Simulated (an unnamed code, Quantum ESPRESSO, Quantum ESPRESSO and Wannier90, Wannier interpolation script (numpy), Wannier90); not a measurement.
# NaVSe2: intrinsic Hall effects

How large a transverse current does the Berry curvature of NaVSe2 drive, and how does it follow the filling?

Calculated with Quantum ESPRESSO and Wannier90; PBE, plane waves, spinors with spin–orbit coupling; Wannier interpolation.

**1. The starting structure**

The structure is trigonal, space group R-3m (No. 166). The conventional cell has a = 3.763 Å, b = 3.763 Å, c = 20.312 Å, α = 90.00°, β = 90.00°, γ = 120.00°. Na has 6 Se at 2.94 Å nearest. Nearest to V lie 6 Se at 2.59 Å. Nearest to Se lie 3 V at 2.59 Å and 3 Na at 2.94 Å. Farther neighbours and most contacts between anions are not listed.

The cell is taken from the Materials Project. The cell comes from a database of computed structures and need not be a phase that has been made.

**2. SCF on spinors**

Anomalous and spin Hall currents need spin–orbit coupling here, so the states are spinors from the start. The run fixes the density and the energy scale for the windows of the Wannier step. With the coupling on, the direction of the moments lowers the symmetry and decides which components may be finite.

Starting order: parallel moments, majority spin along (0.00, 0.00, 1.00).

The input, scf.in:

```
&control
  calculation = 'scf', prefix = 'w', outdir = './tmp', pseudo_dir = './pseudo'
/
&system
  ibrav = 0, nat = 4, ntyp = 3
  ecutwfc = 66
  occupations = 'smearing', smearing = 'fd', degauss = 0.003675
  nbnd = 67
  noncolin = .true., lspinorb = .true.
  starting_magnetization(2) = 0.231, angle1(2) = 0.0000, angle2(2) = 0.0000
/
&electrons
  conv_thr = 1e-09, mixing_beta = 0.4, mixing_mode = 'plain', electron_maxstep = 100
/
CELL_PARAMETERS angstrom
 1.88152728 1.08630028 6.77054485
 -1.88152728 1.08630028 6.77054485
 0.00000000 -2.17260057 6.77054485
ATOMIC_SPECIES
 Na 1.0 Na.upf
 V 1.0 V.upf
 Se 1.0 Se.upf
ATOMIC_POSITIONS crystal
 Na 0.50000000 0.50000000 0.50000000
 V 0.00000000 0.00000000 0.00000000
 Se 0.26388690 0.26388690 0.26388690
 Se 0.73611310 0.73611310 0.73611310
K_POINTS automatic
 5 5 5 0 0 0
```

On the command line:

```console
OMP_NUM_THREADS=1 mpirun -n 4 pw.x -nk 4 -in scf.in > scf.out
```

The log of the run:

```text
[excerpt: banner, timings and solver notes left out]
Program PWSCF v.7.5 starts
     bravais-lattice index     =            0
     lattice parameter (alat)  =      13.4371  a.u.
     unit-cell volume          =     560.3145 (a.u.)^3
     number of atoms/cell      =            4
     number of atomic types    =            3
     number of electrons       =        54.00
     number of Kohn-Sham states=           67
     kinetic-energy cutoff     =      66.0000  Ry
     charge density cutoff     =     264.0000  Ry
     scf convergence threshold =      1.0E-09
     mixing beta               =       0.4000
     number of iterations used =            8  plain     mixing
     Exchange-correlation= PBE
                           (   1   4   3   4   0   0   0)
     Noncollinear calculation with spin-orbit
     celldm(1)=  13.437065  celldm(2)=   0.000000  celldm(3)=   0.000000
     celldm(4)=   0.000000  celldm(5)=   0.000000  celldm(6)=   0.000000
     crystal axes: (cart. coord. in units of alat)
               a(1) = (   0.264609   0.152772   0.952178 )
               a(2) = (  -0.264609   0.152772   0.952178 )
               a(3) = (   0.000000  -0.305544   0.952178 )
     reciprocal axes: (cart. coord. in units 2 pi/alat)
               b(1) = (  1.889579  1.090949  0.350075 )
               b(2) = ( -1.889579  1.090949  0.350075 )
               b(3) = (  0.000000 -2.181898  0.350075 )
     PseudoPot. # 1 for Na read from file:
     ./pseudo/Na.upf
     Pseudo is Norm-conserving, Zval =  9.0
     Generated using ONCVPSP code by D. R. Hamann
     PseudoPot. # 2 for V  read from file:
     ./pseudo/V.upf
     Pseudo is Norm-conserving + core correction, Zval = 13.0
     Generated using ONCVPSP code by D. R. Hamann
     PseudoPot. # 3 for Se read from file:
     ./pseudo/Se.upf
     Pseudo is Norm-conserving + core correction, Zval = 16.0
     Generated using ONCVPSP code by D. R. Hamann
     atomic species   valence    mass     pseudopotential
     Na                9.00     1.00000     Na( 1.00)
     V                13.00     1.00000     V ( 1.00)
     Se               16.00     1.00000     Se( 1.00)
     12 Sym. Ops., with inversion, found
   Cartesian axes
     site n.     atom                  positions (alat units)
         1        Na     tau(   1) = (   0.0000000  -0.0000000   1.4282667  )
[... cut ...]
          k = 0.0000 0.0000 0.4201 (  5031 PWs)   bands (ev):
   -56.0582 -53.9502 -42.9831 -42.9815 -38.8247 -38.8204 -38.8106 -38.8065
   -38.8051 -38.8044 -38.8022 -38.7990 -37.9372 -37.9340 -37.9259 -37.9196
   -37.9143 -37.9128 -37.9107 -37.9092 -37.9070 -37.9065 -37.9032 -37.9013
   -30.2553 -30.0141 -29.6418 -27.9925 -27.7733 -27.5182 -15.0034 -15.0025
   -14.8287 -14.8270 -14.8211 -14.8203  -4.5744  -4.5561  -3.7210  -3.6423
     4.5464   4.7921   6.1272   6.2488   6.5396   6.5425   6.5763   6.7289
     8.3869   8.3892   8.3952   8.4734   8.6828   8.7665   8.9782  10.4912
    10.4947  10.9845  11.4848  11.6255  12.3368  12.4371  13.6066  13.8387
    13.8704  14.0261  15.0106
          k = 0.0000 1.7455 0.1400 (  5051 PWs)   bands (ev):
   -56.0581 -53.9501 -42.9827 -42.9812 -38.8263 -38.8237 -38.8117 -38.8081
   -38.8066 -38.8064 -38.8052 -38.8010 -37.9390 -37.9371 -37.9270 -37.9221
   -37.9154 -37.9141 -37.9120 -37.9103 -37.9095 -37.9078 -37.9057 -37.9052
   -30.2599 -30.0127 -29.6470 -27.9978 -27.7716 -27.5242 -15.0075 -15.0067
   -14.8316 -14.8307 -14.8264 -14.8259  -4.2704  -4.2400  -3.6027  -3.5233
     4.8967   5.0908   5.1904   5.3556   6.3021   6.4865   6.6679   6.7468
     7.3770   7.3866   7.5595   7.8749   8.4358   9.1265   9.4195  10.3687
    10.3901  11.0621  11.2408  11.3325  11.4358  12.1198  14.3513  14.6099
    14.8867  15.2334  15.5184
     the Fermi energy is     9.0892 ev
!    total energy              =    -724.08601420 Ry
     estimated scf accuracy    <          2.5E-10 Ry
     smearing contrib. (-TS)   =      -0.00334062 Ry
     internal energy E=F+TS    =    -724.08267358 Ry
     The total energy is F=E-TS. E is the sum of the following terms:
     one-electron contribution =    -421.25020590 Ry
     hartree contribution      =     223.01896339 Ry
     xc contribution           =    -133.62778426 Ry
     ewald contribution        =    -392.22364682 Ry
     total magnetization       =    -0.00    -0.00     2.00 Bohr mag/cell
     absolute magnetization    =     2.48 Bohr mag/cell
     convergence has been achieved in  13 iterations
     XML data file, charge density, pseudopotentials, collected wavefunctions
     Called by init_run:
     Called by electrons:
     Called by c_bands:
     Called by *egterg:
     Called by h_psi:
                                        0.00s GPU  (     316 calls)
     General routines
     Parallel routines
=------------------------------------------------------------------------------=
   JOB DONE.
=------------------------------------------------------------------------------=
=------------------------------------------------------------------------------=
   JOB DONE.
=------------------------------------------------------------------------------=
```

The job ended after 3.4 min (4 MPI ranks of Arm Neoverse V2, shared host).

Read from the output:

```yaml
fermi_energy: 9.089 eV
magnetization: 0, 0, 2 μB
absolute_magnetization: 2.48 μB
```

Spin moment in the sphere by atom:

```csv
atom,x (μB),y (μB),z (μB),size
Na1,0.00,0.00,0.00,0.00
V2,0.00,0.00,1.91,1.91
Se3,0.00,0.00,-0.09,0.09
Se4,0.00,0.00,-0.09,0.09
```

The run ends ferromagnetic, in the typed pattern.

**3. Reference path**

A path that lies mostly off the mesh serves as the test of the interpolation.

The input, bands.in:

```
&control
  calculation = 'bands', prefix = 'w', outdir = './tmp', pseudo_dir = './pseudo', verbosity = 'low'
/
&system
  ibrav = 0, nat = 4, ntyp = 3
  ecutwfc = 66
  occupations = 'smearing', smearing = 'fd', degauss = 0.003675
  nbnd = 67
  noncolin = .true., lspinorb = .true.
  starting_magnetization(2) = 0.231, angle1(2) = 0.0000, angle2(2) = 0.0000
/
&electrons
  conv_thr = 1e-09, mixing_beta = 0.4, mixing_mode = 'plain', electron_maxstep = 100, diago_full_acc = .true.
/
CELL_PARAMETERS angstrom
 1.88152728 1.08630028 6.77054485
 -1.88152728 1.08630028 6.77054485
 0.00000000 -2.17260057 6.77054485
ATOMIC_SPECIES
 Na 1.0 Na.upf
 V 1.0 V.upf
 Se 1.0 Se.upf
ATOMIC_POSITIONS crystal
 Na 0.50000000 0.50000000 0.50000000
 V 0.00000000 0.00000000 0.00000000
 Se 0.26388690 0.26388690 0.26388690
 Se 0.73611310 0.73611310 0.73611310
K_POINTS crystal_b
6
 0.00000000 0.00000000 0.00000000 10
 0.50000000 0.50000000 0.50000000 10
 0.81617159 0.18382841 0.50000000 10
 0.50000000 -0.18382841 0.18382841 10
 0.50000000 0.00000000 0.00000000 10
 0.00000000 0.00000000 0.00000000 10
```

On the command line:

```console
OMP_NUM_THREADS=1 mpirun -n 4 pw.x -nk 4 -in bands.in > bands.out
```

The log of the run:

```text
[excerpt: banner, timings and solver notes left out]
[banner, memory and clock lines left out]
     bravais-lattice index     =            0
     lattice parameter (alat)  =      13.4371  a.u.
     unit-cell volume          =     560.3145 (a.u.)^3
     number of atoms/cell      =            4
     number of atomic types    =            3
     number of electrons       =        54.00
     number of Kohn-Sham states=           67
     kinetic-energy cutoff     =      66.0000  Ry
     charge density cutoff     =     264.0000  Ry
     Exchange-correlation= PBE
[...]
-37.9171 -37.9166 -37.9160 -37.9141 -37.9113 -37.9112 -37.9099 -37.9099
   -30.2553 -30.0141 -29.6418 -27.9924 -27.7733 -27.5182 -15.0058 -15.0049
   -14.8311 -14.8294 -14.8234 -14.8226  -4.6719  -4.6519  -3.5725  -3.4916
     3.8579   4.0459   6.1045   6.2296   6.5264   6.7003   7.9594   8.0183
     8.3819   8.3871   8.5498   8.6142   8.7214   8.7661   8.8505  10.4861
    10.4890  10.7272  11.4013  11.5391  12.0823  12.2503  12.3419  12.3459
    13.4530  13.7375  16.5056
     XML data file, pseudopotentials, collected wavefunctions
                                        0.00s GPU  (     670 calls)
                                        0.00s GPU  (     670 calls)
```

The job ended after 4.6 min (4 MPI ranks).

**4. States on the Wannier mesh**

This interface needs every point of a uniform mesh, without symmetry, and many empty states for the outer window.

The input, nscf.in:

```
&control
  calculation = 'nscf', prefix = 'w', outdir = './tmp', pseudo_dir = './pseudo', verbosity = 'low'
/
&system
  ibrav = 0, nat = 4, ntyp = 3
  ecutwfc = 66
  occupations = 'smearing', smearing = 'fd', degauss = 0.003675
  nbnd = 80
  noncolin = .true., lspinorb = .true.
  starting_magnetization(2) = 0.231, angle1(2) = 0.0000, angle2(2) = 0.0000
  nosym = .true., noinv = .true.
/
&electrons
  conv_thr = 1e-09, mixing_beta = 0.4, mixing_mode = 'plain', electron_maxstep = 100, diago_full_acc = .true.
/
CELL_PARAMETERS angstrom
 1.88152728 1.08630028 6.77054485
 -1.88152728 1.08630028 6.77054485
 0.00000000 -2.17260057 6.77054485
ATOMIC_SPECIES
 Na 1.0 Na.upf
 V 1.0 V.upf
 Se 1.0 Se.upf
ATOMIC_POSITIONS crystal
 Na 0.50000000 0.50000000 0.50000000
 V 0.00000000 0.00000000 0.00000000
 Se 0.26388690 0.26388690 0.26388690
 Se 0.73611310 0.73611310 0.73611310
K_POINTS crystal
64
 0.0000000000 0.0000000000 0.0000000000 0.01562500
 0.0000000000 0.0000000000 0.2500000000 0.01562500
 0.0000000000 0.0000000000 0.5000000000 0.01562500
 ... (the rest of the uniform mesh)
```

On the command line:

```console
OMP_NUM_THREADS=1 mpirun -n 4 pw.x -nk 4 -in nscf.in > nscf.out
```

The log of the run:

```text
[excerpt: banner, timings and solver notes left out]
[banner, memory and clock lines left out]
     bravais-lattice index     =            0
     lattice parameter (alat)  =      13.4371  a.u.
     unit-cell volume          =     560.3145 (a.u.)^3
     number of atoms/cell      =            4
     number of atomic types    =            3
     number of electrons       =        54.00
     number of Kohn-Sham states=           80
     kinetic-energy cutoff     =      66.0000  Ry
     charge density cutoff     =     264.0000  Ry
[...]
4.1819   4.3871   6.1161   6.2400   6.5422   6.7159   7.1975   7.2063
     8.3852   8.3912   8.4287   8.5196   8.7199   8.8039   8.9347  10.4890
    10.4922  10.9273  11.4484  11.5873  12.2966  12.3945  12.9133  13.0723
    13.5538  13.8424  15.7574  16.0299  16.6344  16.6666  16.9763  16.9991
    18.6835  18.6923  18.9720  18.9796  19.9129  20.1686  20.2395  20.3826
     the Fermi energy is     9.0826 ev
     (compare with:     9.0892 eV, computed in scf)
     XML data file, pseudopotentials, collected wavefunctions
                                        0.00s GPU  (     655 calls)
                                        0.00s GPU  (     655 calls)
```

Run time: 7.6 min. Hardware: 4 MPI ranks; 30 min of CPU time.

**5. The interface to Wannier90**

Overlaps between neighbouring points give spreads and the position operator; the spin matrices serve the spin current.

The input, pw2wan.in:

```
&inputpp
  outdir = './tmp', prefix = 'w', seedname = 'w'
  write_mmn = .true., write_amn = .true., write_spn = .true., spn_formatted = .true.
/
```

On the command line:

```console
OMP_NUM_THREADS=1 mpirun -n 4 pw2wannier90.x -in pw2wan.in > pw2wannier90.out
```

The log of the run:

```text
[excerpt: banner, timings and solver notes left out]
[banner, memory and clock lines left out]
     Reading nscf_save data
     ./tmp/w.save/
     IMPORTANT: XC functional enforced from input :
     Exchange-correlation= PBE
                           (   1   4   3   4   0   0   0)
     Any further DFT definition will be discarded
     Please, verify this is what you really want
     Reading collected, re-writing distributed wavefunctions
      Spin CASE ( non-collinear )
  Wannier mode is: standalone
  -----------------
  *** Reading nnkp
  -----------------
[...]
0.000000    0.000000    0.000000  2  1  1    1.000000
[... cut ...]
  *** Compute  A projections
  Number of local k points =       64
  AMN calculated
  ---------------
  *** Compute  M
  ---------------
  Number of local k points =       64
  MMN calculated
  ------------------
  *** Compute  Spin
  ------------------
  Number of local k points =       64
  SPIN calculated
  *** Orbital terms are not computed
  *** SHC terms are not computed
  ----------------
  *** Write bands
  ----------------
  *** Plot info is not printed
  *** Parity info is not printed
  ------------
  *** Stop pp
  ------------
     Internal routines:
     Internal routines:
```

Wall time 46 s (4 MPI ranks); 3.1 min of CPU time.

**6. Wannier90**

The subspace is chosen for smoothness across the zone with the frozen states kept; with no localisation steps the functions are the projections of the trial orbitals on that subspace.

The input, w.win:

```
num_wann = 28
num_bands = 44
exclude_bands = 1-36
dis_win_max = 19.22
dis_froz_max = 11.09
dis_num_iter = 100
dis_conv_tol = 1e-7
dis_mix_ratio = 0.8
num_iter = 0
conv_tol = 1e-6
conv_window = 4
num_print_cycles = 50
guiding_centres = true
spinors = true
spn_formatted = true
write_u_matrices = true
begin projections
f=0.000000,0.000000,0.000000:s;d
f=0.263887,0.263887,0.263887:s;p
f=0.736113,0.736113,0.736113:s;p
end projections
begin unit_cell_cart
ang
 1.88152728 1.08630028 6.77054485
 -1.88152728 1.08630028 6.77054485
 0.00000000 -2.17260057 6.77054485
end unit_cell_cart
begin atoms_frac
Na 0.50000000 0.50000000 0.50000000
V 0.00000000 0.00000000 0.00000000
Se 0.26388690 0.26388690 0.26388690
Se 0.73611310 0.73611310 0.73611310
end atoms_frac
mp_grid = 4 4 4
begin kpoints
 0.0000000000 0.0000000000 0.0000000000
 0.0000000000 0.0000000000 0.2500000000
 0.0000000000 0.0000000000 0.5000000000
 ... (the rest of the uniform mesh)
end kpoints
```

On the command line:

```console
OMP_NUM_THREADS=1 mpirun -n 4 wannier90.x w > wannier90.out
```

The log of the run:

```text
[excerpt: banners, tables of k-points and intermediate centres left out]
                                    SYSTEM
                                    ------
                              Lattice Vectors (Ang)
                    a_1     1.881527   1.086300   6.770545
                    a_2    -1.881527   1.086300   6.770545
                    a_3     0.000000  -2.172601   6.770545
                   Unit Cell Volume:      83.03005  (Ang^3)
                        Reciprocal-Space Vectors (Ang^-1)
                    b_1     1.669703   0.964004   0.309339
                    b_2    -1.669703   0.964004   0.309339
                    b_3    -0.000000  -1.928008   0.309339
 *----------------------------------------------------------------------------*
 |   Site       Fractional Coordinate          Cartesian Coordinate (Ang)     |
 +----------------------------------------------------------------------------+
 | na   1   0.50000   0.50000   0.50000   |    0.00000  -0.00000  10.15582    |
 | v    1   0.00000   0.00000   0.00000   |    0.00000   0.00000   0.00000    |
 | se   1   0.26389   0.26389   0.26389   |    0.00000  -0.00000   5.35997    |
 | se   2   0.73611   0.73611   0.73611   |   -0.00000  -0.00000  14.95166    |
 *----------------------------------------------------------------------------*
[... cut ...]
  WF centre and spread   10  ( -0.000000,  0.000001,  0.000001 )     1.21353084
  WF centre and spread   11  (  0.000000,  0.000000, -0.000000 )     0.98896151
  WF centre and spread   12  (  0.000000, -0.000001,  0.000001 )     1.21353085
  WF centre and spread   13  ( -0.000000,  0.000000,  5.380018 )     1.19714438
  WF centre and spread   14  (  0.000000, -0.000000,  5.379508 )     1.20729931
  WF centre and spread   15  ( -0.000000,  0.000000,  5.211505 )     2.20294336
  WF centre and spread   16  (  0.000000, -0.000000,  5.216279 )     2.05676348
  WF centre and spread   17  ( -0.000000, -0.030195,  5.319382 )     2.02563545
  WF centre and spread   18  (  0.000000, -0.035185,  5.302628 )     1.89057370
  WF centre and spread   19  ( -0.000000,  0.031794,  5.319373 )     2.02566844
  WF centre and spread   20  (  0.000000,  0.036953,  5.302619 )     1.89060038
  WF centre and spread   21  ( -0.000000,  0.000000, 14.931617 )     1.19713559
  WF centre and spread   22  (  0.000000, -0.000000, 14.932122 )     1.20733549
  WF centre and spread   23  ( -0.000000,  0.000000, 15.100130 )     2.20294203
  WF centre and spread   24  (  0.000000, -0.000000, 15.095354 )     2.05676226
  WF centre and spread   25  ( -0.000000,  0.030199, 14.992257 )     2.02562186
  WF centre and spread   26  (  0.000000,  0.035173, 15.008997 )     1.89060037
  WF centre and spread   27  ( -0.000000, -0.031798, 14.992264 )     2.02565624
  WF centre and spread   28  (  0.000000, -0.036941, 15.009007 )     1.89062602
  Sum of centres and spreads ( -0.000000, -0.000001,162.492958 )    48.92386396
         Spreads (Ang^2)       Omega I      =    37.379514868
        ================       Omega D      =     0.038722557
                               Omega OD     =    11.505626532
    Final Spread (Ang^2)       Omega Total  =    48.923863957
 Writing checkpoint file w.chk... done
 *---------------------------------------------------------------------------*
 |                               PLOTTING                                    |
 *---------------------------------------------------------------------------*
 *===========================================================================*
 *===========================================================================*
 All done: wannier90 exiting
```

Wannier90's subspace iteration was stopped at its cap, which is common practice; the check of the interpolation is the first test of the model.

Read from the output:

| Property | Result |
| --- | --- |
| gauge-invariant spread | 37.38 Å² |
| diagonal spread | 0.03872 Å² |
| off-diagonal spread | 11.51 Å² |
| total spread | 48.92 Å² |

(Part 1 of 3 ends here.)

[Logs and program files are shortened in this print: banners, set-up blocks, solver, clock and traceback lines can be left out without a mark of their own.]

[Logs are printed without paths, hosts, clocks, repeated set-up lines and the standing remarks that a program may print on its own settings, such as how far it seeks lower states.]

[Hosts, paths, dates, database ids (printed as entryN), source tags and the programs' standing remarks are cut or masked in the printed files.]

[Where a cell is said to come from a database of computed structures, the database is the Materials Project.]

[Lattice constants of own cells that a recipe calls measured were typed without a cited source.]
